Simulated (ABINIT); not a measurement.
# Cl (Cmce): a self-consistent loop beyond G0W0, cycle by cycle, part 2 of 3

How far does self-consistency move the gap of Cl (Cmce)?

ABINIT 10.8.3; PBE and many-body steps on it, plane waves. Known limits of the many-body steps: not at the basis limit; coarse k mesh.

So far. Step 4 (G0W0): The gap on the mesh goes from 2.47 eV to 5.64 eV, a correction of +3.17 eV. Step 5 (QSGW, cycle 1): Against G0W0 in ABINIT (4×4×2 mesh, 101 bands, screening to 108.8 eV, Godby-Needs plasmon pole), the gap moves by +0.680 eV.

## Step 6: Screening, 4×4×2 mesh, 101 bands, screening to 108.8 eV

This step: RPA screening on PBE, plane waves, norm-conserving pseudopotentials.

run.abi reads:

```
acell 3*1.0 Angstrom
rprim 
  3.145000000000 -2.250000000000 0.000000000000
  3.145000000000 2.250000000000 0.000000000000
  0.000000000000 0.000000000000 8.210000000000
ntypat 1
znucl 17
natom 4
typat 1 1 1 1
xred 
  0.870000000000 0.130000000000 0.100000000000
  0.630000000000 0.370000000000 0.600000000000
  0.130000000000 0.870000000000 0.900000000000
  0.370000000000 0.630000000000 0.400000000000
pp_dirpath "pseudos"
pseudos "Cl.upf"
ecut 25
ngkpt 4 4 2
nshiftk 1
shiftk 0 0 0
kptopt 1
chksymbreak 0
istwfk *1
occopt 1
irdwfk 1
optdriver 3
nband 101
ecuteps 4
inclvkb 2
awtr 1
symchi 1
gwcalctyp 28
mbpt_sciss 3.992 eV
nqptdm 1
qptdm 
  0 0 0
indata_prefix "in"
outdata_prefix "out"
tmpdata_prefix "tmp"
```

The run is started by

```
$ OMP_NUM_THREADS=1 mpirun -n 8 abinit run.abi > log
```

Output:

```text
.Version 10.8.3 of ABINIT. v10.8.2 released Aug 2026.

 Symmetries : space group Cm c a (# 64); Bravais oC (1-face-center ortho.)
[... echo of the input left out ...]
== DATASET  1 ==================================================================
-   mpi_nproc: 8, omp_nthreads: 1 (-1 if OMP is not activated)

--- !DatasetInfo
iteration_state: {dtset: 1, }
dimensions: {natom: 4, nkpt: 14, mband: 101, nsppol: 1, nspinor: 1, nspden: 1, mpw: 4726, }
cutoff_energies: {ecut:  25.0, pawecutdg:  -1.0, }
electrons: {nelect:   2.80000000E+01, charge:   0.00000000E+00, occopt:   1.00000000E+00, tsmear:   1.00000000E-02, }

 SCREENING: Calculation of the susceptibility and dielectric matrices

 Based on a program developped by R.W. Godby, V. Olevano, G. Onida, and L. Reining.
 Incorporated in ABINIT by V. Olevano, G.-M. Rignanese, and M. Torrent.
.Using double precision arithmetic ; gwpc =  8

[... cell and pseudopotentials left out ...]
--------------------------------------------------------------------------------

 ==== K-mesh for the wavefunctions ====
 Number of points in the irreducible wedge :    14
[... list of points left out ...]
 Together with  8 symmetry operations and time-reversal symmetry
 yields    32 points in the full Brillouin Zone.

 ==== Q-mesh for the screening function ====
 Number of points in the irreducible wedge :    14
[... list of points left out ...]
 Together with  8 symmetry operations and time-reversal symmetry
 yields    32 points in the full Brillouin Zone.

 setmesh: FFT mesh size selected  =    24x   24x   50
          total number of points  =        28800

 vcoul_init : cutoff-mode = AUXILIARY_FUNCTION
 q-points for optical limit:   1
     1)      0.000010    0.000020    0.000030

 Dielectric matrix will be calculated only for some
 selected q points provided by the user through the input variables
 nqptdm and qptdm

- screening: taking advantage of time-reversal symmetry
- Maximum band index for partially occupied states nbvw = 14
- Remaining bands to be divided among processors   nbcw = 87
- Number of bands treated by each node ~10

 rdqps: reading QP wavefunctions of the previous step
        looking for file in_QPS
 file not found, 1st iteration initialized with KS eigenelements

 screening : performing a first self-consistency
 update of the energies in W by a scissor operator
 applying a scissor operator of [eV] :   3.992

 Number of electrons calculated from density =   28.0000; Expected =   28.0000
 average of density, n =  0.035710
 r_s =    1.8838
 omega_plasma =   18.2284 [eV]

 calculating chi0 at frequencies [eV] :
  1    0.000000E+00    0.000000E+00
  2    0.000000E+00    1.822838E+01

--------------------------------------------------------------------------------
  q-point number  1        q = ( 0.000000, 0.000000, 0.000000) [r.l.u.]
--------------------------------------------------------------------------------
[... chi0 elements left out ...]
 For q-point:  0.000010 0.000020 0.000030
  dielectric constant =   2.2032
  dielectric constant without local fields =   2.5925

  Average fulfillment of the sum rule on Im[epsilon] for q-point    1 :     82.12  [%]
[... wings left out ...]
== END DATASET(S) ==============================================================
================================================================================

 -outvars: echo values of variables after computation  --------
           etotal      0.0000000000E+00
            nband         101
             nkpt          14
          spgroup          64
 [... the other variables as echoed above ...]

 Calculation completed.
```

Run time: 8.9 s. Hardware: 8 MPI ranks of Arm Neoverse V2, shared host; peak memory 1.7 GiB; 70 s of CPU time.

This step gave:

| Quantity | Value |
| --- | --- |
| ε∞ with local fields, on this mesh, along the program's q direction | 2.203 |
| the same without local fields | 2.592 |
| plasma frequency | 18.23 eV |
| plane waves in the screening matrix | 299 |

This screening uses the functional's bands under a rigid shift, the mean opening of the cycle before.

## Step 7: Screening, 4×4×2 mesh, 101 bands, screening to 108.8 eV

This step: RPA screening on PBE from quasiparticle energies and orbitals, plane waves, norm-conserving pseudopotentials.

run.abi, as its differences from that of step 6:

```diff
@@ -31,7 +31,19 @@
 symchi 1
+irdqps 1
 gwcalctyp 28
-mbpt_sciss 3.992 eV
-nqptdm 1
+nqptdm 13
 qptdm 
-  0 0 0
+  0.2500000000 0.0000000000 0.0000000000
+  0.5000000000 0.0000000000 0.0000000000
+  0.2500000000 0.2500000000 0.0000000000
+  0.5000000000 0.2500000000 0.0000000000
+  -0.2500000000 0.2500000000 0.0000000000
+  0.5000000000 0.5000000000 0.0000000000
+  0.0000000000 0.0000000000 0.5000000000
+  0.2500000000 0.0000000000 0.5000000000
+  0.5000000000 0.0000000000 0.5000000000
+  0.2500000000 0.2500000000 0.5000000000
+  0.5000000000 0.2500000000 0.5000000000
+  -0.2500000000 0.2500000000 0.5000000000
+  0.5000000000 0.5000000000 0.5000000000
 indata_prefix "in"
```

mrgscr.stdin reads:

```
2
merged
q0_SCR
out_SCR
1
```

The run is started by

```
$ OMP_NUM_THREADS=1 mpirun -n 8 abinit run.abi > log; mrgscr < mrgscr.stdin
```

Output:

```text
.Version 10.8.3 of ABINIT. v10.8.2 released Aug 2026.

 Symmetries : space group Cm c a (# 64); Bravais oC (1-face-center ortho.)
[... echo of the input left out ...]
== DATASET  1 ==================================================================
-   mpi_nproc: 8, omp_nthreads: 1 (-1 if OMP is not activated)

--- !DatasetInfo
iteration_state: {dtset: 1, }
dimensions: {natom: 4, nkpt: 14, mband: 101, nsppol: 1, nspinor: 1, nspden: 1, mpw: 4726, }
cutoff_energies: {ecut:  25.0, pawecutdg:  -1.0, }
[...]
q-point number  1        q = ( 0.250000, 0.000000, 0.000000) [r.l.u.]
--------------------------------------------------------------------------------
[... chi0 elements left out ...]
  Average fulfillment of the sum rule on Im[epsilon] for q-point    2 :     81.24  [%]

--------------------------------------------------------------------------------
  q-point number  2        q = ( 0.500000, 0.000000, 0.000000) [r.l.u.]
--------------------------------------------------------------------------------
[... chi0 elements left out ...]
  Average fulfillment of the sum rule on Im[epsilon] for q-point    3 :     74.19  [%]

 [... 11 further q-points ...]
```

Elapsed: 29 s, on 8 MPI ranks; peak memory 1.9 GiB.

This step gave:

* plasma frequency: 18.23 eV
* plane waves in the screening matrix: 299

This screening reads the quasiparticle levels of the cycle before.

## Step 8: QSGW, cycle 2

The corrected levels of the last cycle go back in.

This step: QSGW on PBE, plane waves, norm-conserving pseudopotentials.

run.abi, as its differences from that of step 7:

```diff
@@ -25,12 +25,10 @@
 irdwfk 1
-optdriver 3
+optdriver 4
 nband 101
-ecuteps 4
-inclvkb 2
-awtr 1
-symchi 1
-irdqps 1
 gwcalctyp 28
-nqptdm 13
-qptdm 
+ecutsigx 25
+symsigma 0
+nkptgw 14
+kptgw 
+  0.0000000000 0.0000000000 0.0000000000
   0.2500000000 0.0000000000 0.0000000000
@@ -48,2 +46,22 @@
   0.5000000000 0.5000000000 0.5000000000
+bdgw 
+  5 20
+  5 20
+  5 20
+  5 20
+  5 20
+  5 20
+  5 20
+  5 20
+  5 20
+  5 20
+  5 20
+  5 20
+  5 20
+  5 20
+ecuteps 4
+irdscr 1
+ppmodel 1
+irdqps 1
+rhoqpmix 0.3
 indata_prefix "in"
```

The run is started by

```
$ OMP_NUM_THREADS=1 mpirun -n 8 abinit run.abi > log
```

Output:

```text
.Version 10.8.3 of ABINIT. v10.8.2 released Aug 2026.

 Symmetries : space group Cm c a (# 64); Bravais oC (1-face-center ortho.)
[... echo of the input left out ...]
== DATASET  1 ==================================================================
-   mpi_nproc: 8, omp_nthreads: 1 (-1 if OMP is not activated)

--- !DatasetInfo
iteration_state: {dtset: 1, }
dimensions: {natom: 4, nkpt: 14, mband: 101, nsppol: 1, nspinor: 1, nspden: 1, mpw: 4726, }
cutoff_energies: {ecut:  25.0, pawecutdg:  -1.0, }
[...]
.  kptgw no:  3; Maximum DeltaE = (  -0.436   0.000) for band index:  5
[...]
.  kptgw no: 13; Maximum DeltaE = (   0.285  -0.000) for band index:  4
.  kptgw no: 14; Maximum DeltaE = (  -0.422  -0.001) for band index:  6

== END DATASET(S) ==============================================================
================================================================================

 -outvars: echo values of variables after computation  --------
           etotal      0.0000000000E+00
            nband         101
             nkpt          14
          spgroup          64
 [... the other variables as echoed above ...]

 Calculation completed.
```

Wall time 2.5 min (8 MPI ranks); peak memory 4.3 GiB; 20 min of CPU time.

This step gave:

```yaml
quasiparticle_gap_on_the_mesh: 6.995 eV
gap_of_the_density_functional_on_the_mesh: 2.469 eV
k_of_the_valence_top: 0.5, 0, 0.5
k_of_the_conduction_bottom: 0.25, 0, 0
least_direct_quasiparticle_gap_on_the_computed_points: 7.150 eV
```

Against the cycle before, the gap moves by +0.678 eV.

## Step 9: Screening, 4×4×2 mesh, 101 bands, screening to 108.8 eV

This step: RPA screening on PBE, plane waves, norm-conserving pseudopotentials.

run.abi reads:

```
acell 3*1.0 Angstrom
rprim 
  3.145000000000 -2.250000000000 0.000000000000
  3.145000000000 2.250000000000 0.000000000000
  0.000000000000 0.000000000000 8.210000000000
ntypat 1
znucl 17
natom 4
typat 1 1 1 1
xred 
  0.870000000000 0.130000000000 0.100000000000
  0.630000000000 0.370000000000 0.600000000000
  0.130000000000 0.870000000000 0.900000000000
  0.370000000000 0.630000000000 0.400000000000
pp_dirpath "pseudos"
pseudos "Cl.upf"
ecut 25
ngkpt 4 4 2
nshiftk 1
shiftk 0 0 0
kptopt 1
chksymbreak 0
istwfk *1
occopt 1
irdwfk 1
optdriver 3
nband 101
ecuteps 4
inclvkb 2
awtr 1
symchi 1
gwcalctyp 28
mbpt_sciss 4.642 eV
nqptdm 1
qptdm 
  0 0 0
indata_prefix "in"
outdata_prefix "out"
tmpdata_prefix "tmp"
```

Output:

```text
.Version 10.8.3 of ABINIT. v10.8.2 released Aug 2026.

 Symmetries : space group Cm c a (# 64); Bravais oC (1-face-center ortho.)
[... echo of the input left out ...]
== DATASET  1 ==================================================================
-   mpi_nproc: 8, omp_nthreads: 1 (-1 if OMP is not activated)

--- !DatasetInfo
iteration_state: {dtset: 1, }
dimensions: {natom: 4, nkpt: 14, mband: 101, nsppol: 1, nspinor: 1, nspden: 1, mpw: 4726, }
cutoff_energies: {ecut:  25.0, pawecutdg:  -1.0, }
[...]
[... chi0 elements left out ...]
 For q-point:  0.000010 0.000020 0.000030
  dielectric constant =   2.1495
  dielectric constant without local fields =   2.5138

  Average fulfillment of the sum rule on Im[epsilon] for q-point    1 :     84.71  [%]
[... wings left out ...]
== END DATASET(S) ==============================================================
================================================================================

 -outvars: echo values of variables after computation  --------
           etotal      0.0000000000E+00
            nband         101
             nkpt          14
          spgroup          64
 [... the other variables as echoed above ...]

 Calculation completed.
```

The job ended after 8.7 s (8 MPI ranks; peak memory 1.7 GiB).

Numbers from this step:

| Quantity | Value |
| --- | --- |
| ε∞ with local fields, on this mesh, along the program's q direction | 2.150 |
| the same without local fields | 2.514 |
| plasma frequency | 18.23 eV |
| plane waves in the screening matrix | 299 |

This screening uses the functional's bands under a rigid shift, the mean opening of the cycle before.

## Step 10: Screening, 4×4×2 mesh, 101 bands, screening to 108.8 eV

This step: RPA screening on PBE from quasiparticle energies and orbitals, plane waves, norm-conserving pseudopotentials.

run.abi, as its differences from that of step 9:

```diff
@@ -31,7 +31,19 @@
 symchi 1
+irdqps 1
 gwcalctyp 28
-mbpt_sciss 4.642 eV
-nqptdm 1
+nqptdm 13
 qptdm 
-  0 0 0
+  0.2500000000 0.0000000000 0.0000000000
+  0.5000000000 0.0000000000 0.0000000000
+  0.2500000000 0.2500000000 0.0000000000
+  0.5000000000 0.2500000000 0.0000000000
+  -0.2500000000 0.2500000000 0.0000000000
+  0.5000000000 0.5000000000 0.0000000000
+  0.0000000000 0.0000000000 0.5000000000
+  0.2500000000 0.0000000000 0.5000000000
+  0.5000000000 0.0000000000 0.5000000000
+  0.2500000000 0.2500000000 0.5000000000
+  0.5000000000 0.2500000000 0.5000000000
+  -0.2500000000 0.2500000000 0.5000000000
+  0.5000000000 0.5000000000 0.5000000000
 indata_prefix "in"
```

mrgscr.stdin is that of step 7.

The run is started by

```
$ OMP_NUM_THREADS=1 mpirun -n 8 abinit run.abi > log; mrgscr < mrgscr.stdin
```

Output:

```text
.Version 10.8.3 of ABINIT. v10.8.2 released Aug 2026.

 Symmetries : space group Cm c a (# 64); Bravais oC (1-face-center ortho.)
[... echo of the input left out ...]
== DATASET  1 ==================================================================
-   mpi_nproc: 8, omp_nthreads: 1 (-1 if OMP is not activated)

--- !DatasetInfo
iteration_state: {dtset: 1, }
dimensions: {natom: 4, nkpt: 14, mband: 101, nsppol: 1, nspinor: 1, nspden: 1, mpw: 4726, }
cutoff_energies: {ecut:  25.0, pawecutdg:  -1.0, }
[...]
q-point number  1        q = ( 0.250000, 0.000000, 0.000000) [r.l.u.]
--------------------------------------------------------------------------------
[... chi0 elements left out ...]
  Average fulfillment of the sum rule on Im[epsilon] for q-point    2 :     83.19  [%]

--------------------------------------------------------------------------------
  q-point number  2        q = ( 0.500000, 0.000000, 0.000000) [r.l.u.]
--------------------------------------------------------------------------------
[... chi0 elements left out ...]
  Average fulfillment of the sum rule on Im[epsilon] for q-point    3 :     75.73  [%]

 [... 11 further q-points ...]
```

It took 27 s on 8 MPI ranks; peak memory 1.9 GiB.

This step gave:

* plasma frequency: 18.23 eV
* plane waves in the screening matrix: 299

This screening reads the quasiparticle levels of the cycle before.

## Step 11: QSGW, cycle 3

This step: QSGW on PBE, plane waves, norm-conserving pseudopotentials.

run.abi, as its differences from that of step 10:

```diff
@@ -25,12 +25,10 @@
 irdwfk 1
-optdriver 3
+optdriver 4
 nband 101
-ecuteps 4
-inclvkb 2
-awtr 1
-symchi 1
-irdqps 1
 gwcalctyp 28
-nqptdm 13
-qptdm 
+ecutsigx 25
+symsigma 0
+nkptgw 14
+kptgw 
+  0.0000000000 0.0000000000 0.0000000000
   0.2500000000 0.0000000000 0.0000000000
@@ -48,2 +46,22 @@
   0.5000000000 0.5000000000 0.5000000000
+bdgw 
+  5 20
+  5 20
+  5 20
+  5 20
+  5 20
+  5 20
+  5 20
+  5 20
+  5 20
+  5 20
+  5 20
+  5 20
+  5 20
+  5 20
+ecuteps 4
+irdscr 1
+ppmodel 1
+irdqps 1
+rhoqpmix 0.3
 indata_prefix "in"
```

The run is started by

```
$ OMP_NUM_THREADS=1 mpirun -n 8 abinit run.abi > log
```

Output:

```text
.Version 10.8.3 of ABINIT. v10.8.2 released Aug 2026.

 Symmetries : space group Cm c a (# 64); Bravais oC (1-face-center ortho.)
[... echo of the input left out ...]
== DATASET  1 ==================================================================
-   mpi_nproc: 8, omp_nthreads: 1 (-1 if OMP is not activated)

--- !DatasetInfo
iteration_state: {dtset: 1, }
dimensions: {natom: 4, nkpt: 14, mband: 101, nsppol: 1, nspinor: 1, nspden: 1, mpw: 4726, }
cutoff_energies: {ecut:  25.0, pawecutdg:  -1.0, }
[...]
.  kptgw no:  3; Maximum DeltaE = (   0.058  -0.000) for band index:  4
[...]
.  kptgw no: 13; Maximum DeltaE = (   0.058   0.000) for band index:  3
.  kptgw no: 14; Maximum DeltaE = (  -0.064   0.000) for band index:  6

== END DATASET(S) ==============================================================
================================================================================

 -outvars: echo values of variables after computation  --------
           etotal      0.0000000000E+00
            nband         101
             nkpt          14
          spgroup          64
 [... the other variables as echoed above ...]

 Calculation completed.
```

Wall time 2.6 min (8 MPI ranks); peak memory 4.3 GiB; 20 min of CPU time.

This step gave:

* quasiparticle gap on the mesh: 7.145 eV
* gap of the density functional on the mesh: 2.469 eV
* k of the valence top: 0.5, 0, 0.5
* k of the conduction bottom: 0.25, 0, 0
* least direct quasiparticle gap on the computed points: 7.293 eV

Against the cycle before, the gap moves by +0.150 eV.

## Step 12: Screening, 4×4×2 mesh, 101 bands, screening to 108.8 eV

This step: RPA screening on PBE, plane waves, norm-conserving pseudopotentials.

run.abi reads:

```
acell 3*1.0 Angstrom
rprim 
  3.145000000000 -2.250000000000 0.000000000000
  3.145000000000 2.250000000000 0.000000000000
  0.000000000000 0.000000000000 8.210000000000
ntypat 1
znucl 17
natom 4
typat 1 1 1 1
xred 
  0.870000000000 0.130000000000 0.100000000000
  0.630000000000 0.370000000000 0.600000000000
  0.130000000000 0.870000000000 0.900000000000
  0.370000000000 0.630000000000 0.400000000000
pp_dirpath "pseudos"
pseudos "Cl.upf"
ecut 25
ngkpt 4 4 2
nshiftk 1
shiftk 0 0 0
kptopt 1
chksymbreak 0
istwfk *1
occopt 1
irdwfk 1
optdriver 3
nband 101
ecuteps 4
inclvkb 2
awtr 1
symchi 1
gwcalctyp 28
mbpt_sciss 4.788 eV
nqptdm 1
qptdm 
  0 0 0
indata_prefix "in"
outdata_prefix "out"
tmpdata_prefix "tmp"
```

Output:

```text
.Version 10.8.3 of ABINIT. v10.8.2 released Aug 2026.

 Symmetries : space group Cm c a (# 64); Bravais oC (1-face-center ortho.)
[... echo of the input left out ...]
== DATASET  1 ==================================================================
-   mpi_nproc: 8, omp_nthreads: 1 (-1 if OMP is not activated)

--- !DatasetInfo
iteration_state: {dtset: 1, }
dimensions: {natom: 4, nkpt: 14, mband: 101, nsppol: 1, nspinor: 1, nspden: 1, mpw: 4726, }
cutoff_energies: {ecut:  25.0, pawecutdg:  -1.0, }
[...]
[... chi0 elements left out ...]
 For q-point:  0.000010 0.000020 0.000030
  dielectric constant =   2.1382
  dielectric constant without local fields =   2.4973

  Average fulfillment of the sum rule on Im[epsilon] for q-point    1 :     85.29  [%]
[... wings left out ...]
== END DATASET(S) ==============================================================
================================================================================

 -outvars: echo values of variables after computation  --------
           etotal      0.0000000000E+00
            nband         101
             nkpt          14
          spgroup          64
 [... the other variables as echoed above ...]

 Calculation completed.
```

The job ended after 9.2 s (8 MPI ranks; peak memory 2.1 GiB; 73 s of CPU time).

This step gave:

| Property | Result |
| --- | --- |
| ε∞ with local fields, on this mesh, along the program's q direction | 2.138 |
| the same without local fields | 2.497 |
| plasma frequency | 18.23 eV |
| plane waves in the screening matrix | 299 |

This screening uses the functional's bands under a rigid shift, the mean opening of the cycle before.

(Continued in part 3 of 3.)

[Paths, hosts, dates, memory and timing lines, banners, echoed tables and standing remarks are left out of the program output.]

[Logs are printed without paths, hosts, clocks, repeated set-up lines and the standing remarks that a program may print on its own settings, such as how far it seeks lower states.]

[Runs of the session that timed out or met a known fault of the program may be left out.]

[Hosts, paths, dates, database ids (printed as entryN), source tags and the programs' standing remarks are cut or masked in the printed files.]

[G0W0 gaps are taken among the corrected bands and points alone; a level outside them can change the order at an edge.]

[Where the unnamed code stands beside ABINIT at settings called matched, ABINIT's density can come from a denser mesh and the files from another edition; pairs whose starting gaps differed by over 0.03 eV were left out, so agreement reads better than it is.]
